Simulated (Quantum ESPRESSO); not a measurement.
# The (100) face of wurtzite ZnO (12-atom slab): surface electronic structure, part 2 of 5

How far below the vacuum do the levels of the (100) face of wurtzite ZnO (12-atom slab) lie, and where along the normal do they sit?

From the literature, measured:
- Work function, pristine mixed-terminated surface: 4.5 eV (laser photoelectron spectroscopy, secondary electron cutoff; hydrothermal single crystal, sputtered and annealed in UHV; Freshly annealed surface; illumination lowers the work function by a few 10 meV). “Local Aspects of Hydrogen-Induced Metallization of the ZnO(10\mathbf\overline10) Surface”, 2015, arxiv:1502.04869.
- Band energy, valence band maximum against Fermi level, without pump: -3.2 eV (photoelectron spectroscopy; n-type single crystal, Ar sputtered and annealed in ultrahigh vacuum; 100 K; referenced to the Fermi level of an n-doped sample, so it depends on doping and surface band bending; not the band gap). “Ultrafast generation and decay of a surface metal”, 2021, pmc:7881126.

Quantum ESPRESSO 7.5; DFT, PBEsol, plane waves, ultrasoft GBRV pseudopotentials, scalar-relativistic.

So far, gap on the k-mesh (eV): step 2 (relaxing the atoms) 1.00.

## (3) Self-consistent run

The self-consistent run comes first.

File scf.in:

```
&control
  calculation = 'scf'
  prefix = 'pes'
  outdir = './tmp'
  pseudo_dir = './pp'
  tprnfor = .true.
/
&system
  ibrav = 0
  nat = 12
  ntyp = 2
  ecutwfc = 40.0
  ecutrho = 200.0
  occupations = 'smearing'
  nbnd = 89
  smearing = 'fd'
  degauss = 0.00147
/
&electrons
  conv_thr = 7.2e-08
  mixing_beta = 0.3
  electron_maxstep = 120
  mixing_mode = 'local-TF'
/
ATOMIC_SPECIES
O 15.9990 o_pbesol_v1.2.uspp.F.UPF
Zn 65.3800 zn_pbesol_v1.uspp.F.UPF
CELL_PARAMETERS angstrom
 3.249307870 0.000000000 0.000000000
 0.000000000 5.205709640 0.000000000
 0.000000000 0.000000000 20.565961280
ATOMIC_POSITIONS crystal
O 0.250000000 0.620127680 0.658362910
Zn 0.250000000 -0.029797610 0.643692120
Zn 0.750000000 0.508230990 0.618116080
O 0.750000000 0.128526840 0.615146450
O 0.750000000 0.620990000 0.522804540
Zn 0.750000000 0.000000000 0.522804540
Zn 0.250000000 0.500000000 0.477195460
O 0.250000000 0.120990000 0.477195460
O 0.250000000 0.628526840 0.384853550
Zn 0.250000000 0.008230990 0.381883920
Zn 0.750000000 0.470202390 0.356307880
O 0.750000000 0.120127680 0.341637090
K_POINTS automatic
8 6 1 0 0 0
```

Run with:

```sh
$ OMP_NUM_THREADS=1 mpirun -n 4 pw.x -nk 4 -in scf.in > scf.out
```

Log:

```text
[banner, memory and clock lines left out]
Program PWSCF v.7.5 starts

          URL

     Message from routine setup:
     using ibrav=0 with symmetry is DISCOURAGED, use correct ibrav instead

     G-vector sticks info

     bravais-lattice index     =            0
     lattice parameter (alat)  =       6.1403  a.u.
     unit-cell volume          =    2347.5585 (a.u.)^3
     number of atoms/cell      =           12
     number of atomic types    =            2
     number of electrons       =       156.00
     number of Kohn-Sham states=           89
     kinetic-energy cutoff     =      40.0000  Ry
     charge density cutoff     =     200.0000  Ry
     scf convergence threshold =      7.2E-08
     mixing beta               =       0.3000
     number of iterations used =            8  local-TF  mixing
     Exchange-correlation= SLA  PW   PSX  PSC
                           (   1   4  10   8   0   0   0)

     celldm(1)=   6.140302  celldm(2)=   0.000000  celldm(3)=   0.000000
     celldm(4)=   0.000000  celldm(5)=   0.000000  celldm(6)=   0.000000

     crystal axes: (cart. coord. in units of alat)
               a(1) = (   1.000000   0.000000   0.000000 )
               a(2) = (   0.000000   1.602098   0.000000 )
               a(3) = (   0.000000   0.000000   6.329336 )

     reciprocal axes: (cart. coord. in units 2 pi/alat)
               b(1) = (  1.000000  0.000000  0.000000 )
               b(2) = (  0.000000  0.624182  0.000000 )
               b(3) = (  0.000000  0.000000  0.157994 )

     PseudoPot. # 1 for O  read from file:
     ./pp/o_pbesol_v1.2.uspp.F.UPF
     Pseudo is Ultrasoft + core correction, Zval =  6.0
     Generated by new atomic code, or converted to UPF format
     Using radial grid of  737 points,  5 beta functions with:
                l(1) =   0
                l(2) =   0
                l(3) =   1
                l(4) =   1
                l(5) =   2
     Q(r) pseudized with  8 coefficients,  rinner =    0.900   0.900   0.900
                                                       0.900   0.900

     PseudoPot. # 2 for Zn read from file:
     ./pp/zn_pbesol_v1.uspp.F.UPF
     Pseudo is Ultrasoft, Zval = 20.0
     Generated by new atomic code, or converted to UPF format
     Using radial grid of  943 points,  6 beta functions with:
                l(1) =   0
                l(2) =   0
                l(3) =   1
                l(4) =   1
                l(5) =   2
                l(6) =   2
     Q(r) pseudized with  8 coefficients,  rinner =    1.100   1.100   1.100
                                                       1.100   1.100

     atomic species   valence    mass     pseudopotential
     O                 6.00    15.99900     O ( 1.00)
     Zn               20.00    65.38000     Zn( 1.00)

      4 Sym. Ops. (no inversion) found ( 3 have fractional translation)

   Cartesian axes

     site n.     atom                  positions (alat units)
         1        O      tau(   1) = (   0.2500000   0.9935053   4.1670001  )
         2        Zn     tau(   2) = (   0.2500000  -0.0477387   4.0741437  )
         3        Zn     tau(   3) = (   0.7500000   0.8142359   3.9122644  )
         4        O      tau(   4) = (   0.7500000   0.2059126   3.8934686  )
         5        O      tau(   5) = (   0.7500000   0.9948868   3.3090056  )
         6        Zn     tau(   6) = (   0.7500000   0.0000000   3.3090056  )
         7        Zn     tau(   7) = (   0.2500000   0.8010490   3.0203304  )
         8        O      tau(   8) = (   0.2500000   0.1938378   3.0203304  )
         9        O      tau(   9) = (   0.2500000   1.0069616   2.4358674  )
        10        Zn     tau(  10) = (   0.2500000   0.0131869   2.4170716  )
        11        Zn     tau(  11) = (   0.7500000   0.7533103   2.2551923  )
        12        O      tau(  12) = (   0.7500000   0.1924563   2.1623359  )

     number of k points=    20  Fermi-Dirac smearing, width (Ry)=  0.0015
                       cart. coord. in units 2pi/alat
        k(    1) = (   0.0000000   0.0000000   0.0000000), wk =   0.0416667
        k(    2) = (   0.0000000   0.1040303   0.0000000), wk =   0.0833333
        k(    3) = (   0.0000000   0.2080605   0.0000000), wk =   0.0833333
        k(    4) = (   0.0000000  -0.3120908   0.0000000), wk =   0.0416667
        k(    5) = (   0.1250000   0.0000000   0.0000000), wk =   0.0833333
        k(    6) = (   0.1250000   0.1040303   0.0000000), wk =   0.1666667
        k(    7) = (   0.1250000   0.2080605   0.0000000), wk =   0.1666667
        k(    8) = (   0.1250000  -0.3120908   0.0000000), wk =   0.0833333
        k(    9) = (   0.2500000   0.0000000   0.0000000), wk =   0.0833333
        k(   10) = (   0.2500000   0.1040303   0.0000000), wk =   0.1666667
        k(   11) = (   0.2500000   0.2080605   0.0000000), wk =   0.1666667
        k(   12) = (   0.2500000  -0.3120908   0.0000000), wk =   0.0833333
        k(   13) = (   0.3750000   0.0000000   0.0000000), wk =   0.0833333
        k(   14) = (   0.3750000   0.1040303   0.0000000), wk =   0.1666667
        k(   15) = (   0.3750000   0.2080605   0.0000000), wk =   0.1666667
        k(   16) = (   0.3750000  -0.3120908   0.0000000), wk =   0.0833333
        k(   17) = (  -0.5000000   0.0000000   0.0000000), wk =   0.0416667
        k(   18) = (  -0.5000000   0.1040303   0.0000000), wk =   0.0833333
        k(   19) = (  -0.5000000   0.2080605   0.0000000), wk =   0.0833333
        k(   20) = (  -0.5000000  -0.3120908   0.0000000), wk =   0.0416667

     Dense  grid:   112145 G-vectors     FFT dimensions: (  30,  48, 180)

     Smooth grid:    80351 G-vectors     FFT dimensions: (  30,  40, 160)

     Check: negative core charge=   -0.000001

     Initial potential from superposition of free atoms

     starting charge     155.9992, renormalised to     156.0000

     negative rho (up, down):  1.216E-03 0.000E+00
     Starting wfcs are  102 randomized atomic wfcs

     per-process dynamical memory:   164.7 Mb

     Self-consistent Calculation

     iteration #  1     ecut=    40.00 Ry     beta= 0.30
     Davidson diagonalization with overlap
     ethr =  1.00E-02,  avg # of iterations =  4.0

     negative rho (up, down):  2.814E-04 0.000E+00

     total energy              =   -2961.22406361 Ry
     estimated scf accuracy    <       2.73948071 Ry

     iteration #  2     ecut=    40.00 Ry     beta= 0.30
     Davidson diagonalization with overlap
     ethr =  1.76E-03,  avg # of iterations =  1.1

     negative rho (up, down):  2.303E-05 0.000E+00

     total energy              =   -2960.92409008 Ry
[...]
estimated scf accuracy    <       0.00000096 Ry

     iteration # 16     ecut=    40.00 Ry     beta= 0.30
     Davidson diagonalization with overlap
     ethr =  6.12E-10,  avg # of iterations =  2.1

     negative rho (up, down):  1.453E-03 0.000E+00

     total energy              =   -2961.06069299 Ry
     estimated scf accuracy    <       0.00000043 Ry

     iteration # 17     ecut=    40.00 Ry     beta= 0.30
     Davidson diagonalization with overlap
     ethr =  2.77E-10,  avg # of iterations =  2.0

     negative rho (up, down):  1.447E-03 0.000E+00

     total energy              =   -2961.06069299 Ry
     estimated scf accuracy    <       0.00000008 Ry

     iteration # 18     ecut=    40.00 Ry     beta= 0.30
     Davidson diagonalization with overlap
     ethr =  5.26E-11,  avg # of iterations =  2.0

     negative rho (up, down):  1.460E-03 0.000E+00

     End of self-consistent calculation

          k = 0.0000 0.0000 0.0000 ( 10041 PWs)   bands (ev):

  -123.7296-123.7296-123.2254-123.2253-122.7146-122.7146 -78.2326 -78.2326
   -78.0112 -78.0112 -77.9928 -77.9928 -77.5922 -77.5921 -77.5794 -77.5787
   -77.5705 -77.5685 -77.1068 -77.1068 -77.0668 -77.0667 -77.0414 -77.0414
   -18.0731 -17.9642 -17.3762 -17.0084 -16.6608 -16.6253  -6.2778  -6.2603
    -6.2485  -6.2097  -5.9575  -5.8711  -5.7416  -5.6905  -5.6322  -5.5311
    -5.5045  -5.4106  -5.2651  -5.2536  -5.2531  -5.1415  -4.9646  -4.8930
    -4.8249  -4.8189  -4.7628  -4.6510  -4.6149  -4.5384  -4.5044  -4.4247
    -4.2452  -4.0911  -4.0748  -4.0502  -4.0398  -4.0124  -3.6228  -3.2511
    -2.7074  -2.4772  -2.1909  -1.7872  -1.5415  -1.1323  -0.7858  -0.5053
    -0.4258  -0.3224  -0.2043  -0.0431   0.1127   0.2541   1.2557   2.4552
     3.9422   5.2572   5.4841   5.6426   6.3795   6.4769   6.8116   7.2630
     7.5948

          k = 0.0000 0.1040 0.0000 ( 10004 PWs)   bands (ev):

  -123.7296-123.7296-123.2254-123.2253-122.7146-122.7146 -78.2326 -78.2326
   -78.0112 -78.0112 -77.9928 -77.9928 -77.5922 -77.5921 -77.5793 -77.5787
   -77.5704 -77.5686 -77.1068 -77.1068 -77.0668 -77.0667 -77.0414 -77.0414
   -18.0431 -17.9476 -17.3600 -17.0464 -16.6739 -16.6394  -6.3345  -6.2908
    -6.2474  -6.2366  -6.0057  -5.9439  -5.7634  -5.7220  -5.6153  -5.5631
    -5.5180  -5.4276  -5.3257  -5.2922  -5.2684  -5.1662  -5.0463  -5.0311
    -4.8414  -4.8387  -4.7604  -4.6542  -4.6001  -4.5098  -4.4928  -4.4374
[...]
7.3845

          k = 0.0000 0.2081 0.0000 ( 10028 PWs)   bands (ev):

  -123.7296-123.7296-123.2254-123.2253-122.7146-122.7146 -78.2326 -78.2326
[...]
7.7371

          k = 0.0000-0.3121 0.0000 ( 10048 PWs)   bands (ev):

  -123.7296-123.7296-123.2254-123.2254-122.7146-122.7146 -78.2326 -78.2326
[...]
7.5817

          k = 0.1250 0.0000 0.0000 ( 10029 PWs)   bands (ev):

  -123.7296-123.7296-123.2254-123.2253-122.7146-122.7146 -78.2325 -78.2325
[...]
7.9689

          k = 0.1250 0.1040 0.0000 ( 10000 PWs)   bands (ev):

  -123.7296-123.7296-123.2254-123.2253-122.7146-122.7146 -78.2325 -78.2325
[...]
7.7397

          k = 0.1250 0.2081 0.0000 ( 10034 PWs)   bands (ev):

  -123.7296-123.7296-123.2254-123.2253-122.7146-122.7146 -78.2325 -78.2325
[...]
7.8902

          k = 0.1250-0.3121 0.0000 ( 10018 PWs)   bands (ev):

  -123.7296-123.7296-123.2254-123.2254-122.7146-122.7146 -78.2325 -78.2325
[...]
7.8019

          k = 0.2500 0.0000 0.0000 ( 10034 PWs)   bands (ev):

  -123.7295-123.7295-123.2254-123.2253-122.7145-122.7145 -78.2325 -78.2325
[...]
8.0767

          k = 0.2500 0.1040 0.0000 ( 10043 PWs)   bands (ev):

  -123.7295-123.7295-123.2254-123.2253-122.7145-122.7145 -78.2325 -78.2325
[...]
8.1995

          k = 0.2500 0.2081 0.0000 ( 10018 PWs)   bands (ev):

  -123.7295-123.7295-123.2254-123.2253-122.7145-122.7145 -78.2325 -78.2325
[...]
8.3393

          k = 0.2500-0.3121 0.0000 ( 10030 PWs)   bands (ev):

  -123.7295-123.7295-123.2253-123.2253-122.7145-122.7145 -78.2325 -78.2325
[...]
8.4090

          k = 0.3750 0.0000 0.0000 ( 10008 PWs)   bands (ev):

  -123.7295-123.7295-123.2253-123.2253-122.7145-122.7145 -78.2325 -78.2325
[...]
8.2988

          k = 0.3750 0.1040 0.0000 ( 10024 PWs)   bands (ev):

  -123.7295-123.7295-123.2253-123.2253-122.7145-122.7145 -78.2325 -78.2325
[...]
8.2011

          k = 0.3750 0.2081 0.0000 ( 10051 PWs)   bands (ev):

  -123.7295-123.7295-123.2253-123.2253-122.7145-122.7145 -78.2325 -78.2325
[...]
8.2842

          k = 0.3750-0.3121 0.0000 ( 10074 PWs)   bands (ev):

  -123.7295-123.7295-123.2253-123.2253-122.7145-122.7145 -78.2325 -78.2325
[...]
8.6962

          k =-0.5000 0.0000 0.0000 ( 10036 PWs)   bands (ev):

  -123.7295-123.7295-123.2253-123.2253-122.7145-122.7145 -78.2325 -78.2325
[...]
8.5194

          k =-0.5000 0.1040 0.0000 ( 10006 PWs)   bands (ev):

  -123.7295-123.7295-123.2253-123.2253-122.7145-122.7145 -78.2325 -78.2325
[...]
8.5730

          k =-0.5000 0.2081 0.0000 ( 10048 PWs)   bands (ev):

  -123.7295-123.7295-123.2253-123.2253-122.7145-122.7145 -78.2325 -78.2325
[...]
8.6233

          k =-0.5000-0.3121 0.0000 ( 10044 PWs)   bands (ev):

  -123.7295-123.7295-123.2253-123.2253-122.7145-122.7145 -78.2325 -78.2325
[...]
-17.6400 -17.6400 -16.9887 -16.9887 -16.4767 -16.4767  -6.4086  -6.4086
    -6.2974  -6.2974  -5.8964  -5.8964  -5.5060  -5.5060  -5.4755  -5.4755
    -5.3693  -5.3693  -5.2414  -5.2414  -5.1436  -5.1436  -5.0591  -5.0591
    -4.9035  -4.9035  -4.7313  -4.7313  -4.3559  -4.3559  -4.2999  -4.2999
    -4.1077  -4.1077  -4.0094  -4.0094  -3.7991  -3.7991  -3.5650  -3.5650
    -3.4418  -3.4418  -1.9962  -1.9962  -1.6894  -1.6894  -1.4825  -1.4825
    -1.3235  -1.3235  -1.2449  -1.2449  -0.7914  -0.7914   5.1665   5.1665
     5.8533   5.8533   6.3318   6.3318   6.8174   6.8174   8.5090   8.5409
     8.5436

     the Fermi energy is     0.8540 ev

!    total energy              =   -2961.06069300 Ry
     estimated scf accuracy    <          5.3E-09 Ry
     smearing contrib. (-TS)   =      -0.00000000 Ry
     internal energy E=F+TS    =   -2961.06069300 Ry

     The total energy is F=E-TS. E is the sum of the following terms:
     one-electron contribution =  -14898.36576465 Ry
     hartree contribution      =    7462.93210187 Ry
     xc contribution           =    -294.06194239 Ry
     ewald contribution        =    4768.43491218 Ry

     convergence has been achieved in  18 iterations

     negative rho (up, down):  1.460E-03 0.000E+00

     Forces acting on atoms (cartesian axes, Ry/au):

     atom    1 type  1   force =     0.00000000    0.00031467    0.00023971
     atom    2 type  2   force =     0.00000000   -0.00075514    0.00030777
     atom    3 type  2   force =    -0.00000000   -0.00092415    0.00064132
     atom    4 type  1   force =     0.00000000   -0.00059817    0.00014278
     atom    5 type  1   force =     0.00000000   -0.00113859   -0.00595340
     atom    6 type  2   force =     0.00000000    0.00310137   -0.01886042
     atom    7 type  2   force =     0.00000000    0.00310137    0.01886042
     atom    8 type  1   force =     0.00000000   -0.00113859    0.00595340
     atom    9 type  1   force =     0.00000000   -0.00059817   -0.00014278
     atom   10 type  2   force =     0.00000000   -0.00092415   -0.00064132
     atom   11 type  2   force =    -0.00000000   -0.00075514   -0.00030777
     atom   12 type  1   force =     0.00000000    0.00031467   -0.00023971

     Total force =     0.028444     Total SCF correction =     0.000621

     XML data file, charge density, pseudopotentials, collected wavefunctions

                                        0.00s GPU  (     403 calls)
```

The job ended after 3.3 min (4 MPI ranks of Intel Xeon at 2.70GHz, shared host; 13 min of CPU time).

Numbers from this step:

- free energy: -40287.2831 eV
- Fermi energy: 0.8540 eV
- gap on the k-mesh: 1.002 eV

## (4) Planar potential and vacuum level

pp.x writes the bare plus Hartree potential and average.x takes its planar mean, whose flat part in the vacuum is the vacuum level.

File pp.in:

```
&inputpp
  prefix = 'pes'
  outdir = './tmp'
  filplot = 'v.dat'
  plot_num = 11
/
```

File average.in:

```
1
v.dat
1.0
400
3
3.779
```

Run with:

```sh
$ OMP_NUM_THREADS=1 pp.x -in pp.in > pp.out
$ OMP_NUM_THREADS=1 average.x < average.in > average.out
```

Log:

```text
[banner, memory and clock lines left out]
Program POST-PROC v.7.5 starts

          URL

     ./tmp/pes.save/

     IMPORTANT: XC functional enforced from input :
     Exchange-correlation= PBESOL
                           (   1   4  10   8   0   0   0)
     Any further DFT definition will be discarded
     Please, verify this is what you really want

     G-vector sticks info

     Check: negative core charge=   -0.000001

     negative rho (up, down):  1.460E-03 0.000E+00

     Calling punch_plot, plot_num =  11
     Writing data to file  v.dat
     Message from routine chdens:
     namelist plot not found or invalid, exiting
```

Wall time 4.7 s (1 MPI rank).

This step gave:

- ionisation potential, upper face: 5.740 eV
- upper vacuum level less the lowest empty level (Kohn–Sham affinity): 4.739 eV
- ionisation potential, lower face: 5.740 eV

The planar mean, electrostatic potential oscillates, so the rows of the table below give means over windows of 0.5 Å about each position, cut where the curve ends. Its maxima inside the range that stand out by 2 % of the span (Å: eV): 8.84: 2.41, 10.28: -6.57, 11.72: 2.41. Its minima: 7.76: -10.6, 9.87: -7.60, 10.69: -7.60, 12.80: -10.6.

From the valence-band maximum. Planar mean, electrostatic potential against z; means over each step:

| z (Å) | planar mean, electrostatic potential (eV) |
| --- | --- |
| 0.0 | 5.74 |
| 0.5 | 5.74 |
| 1.0 | 5.74 |
| 1.5 | 5.74 |
| 2.0 | 5.74 |
| 2.5 | 5.74 |
| 3.0 | 5.74 |
| 3.5 | 5.74 |
| 4.0 | 5.74 |
| 4.5 | 5.73 |
| 5.0 | 5.71 |
| 5.5 | 5.59 |
| 6.0 | 5.02 |
| 6.5 | 1.86 |
| 7.0 | -6.12 |
| 7.5 | -9.72 |
| 8.0 | -8.21 |
| 8.5 | -0.197 |
| 9.0 | 1.78 |
| 9.5 | -3.81 |
| 10.0 | -7.22 |
| 10.5 | -7.13 |
| 11.0 | -4.70 |
| 11.5 | 1.41 |
| 12.0 | 0.566 |
| 12.5 | -7.28 |
| 13.0 | -9.95 |
| 13.5 | -6.92 |
| 14.0 | 0.958 |
| 14.5 | 4.85 |
| 15.0 | 5.56 |
| 15.5 | 5.70 |
| 16.0 | 5.73 |
| 16.5 | 5.74 |
| 17.0 | 5.74 |
| 17.5 | 5.74 |
| 18.0 | 5.74 |
| 18.5 | 5.74 |
| 19.0 | 5.74 |
| 19.5 | 5.74 |
| 20.0 | 5.74 |
| 20.5 | 5.74 |

(Part 2 of 5 ends here.)

[Logs are printed without paths, hosts, clocks, repeated set-up lines and the standing remarks that a program may print on its own settings, such as how far it seeks lower states.]

[Hosts, paths, dates, database ids (printed as entryN), source tags and the programs' standing remarks are cut or masked in the printed files.]

[Maps of the electrostatic potential energy from the unnamed code leave out the sawtooth potential of an applied field or a dipole correction, so their vacuum need not be flat; work functions include it.]
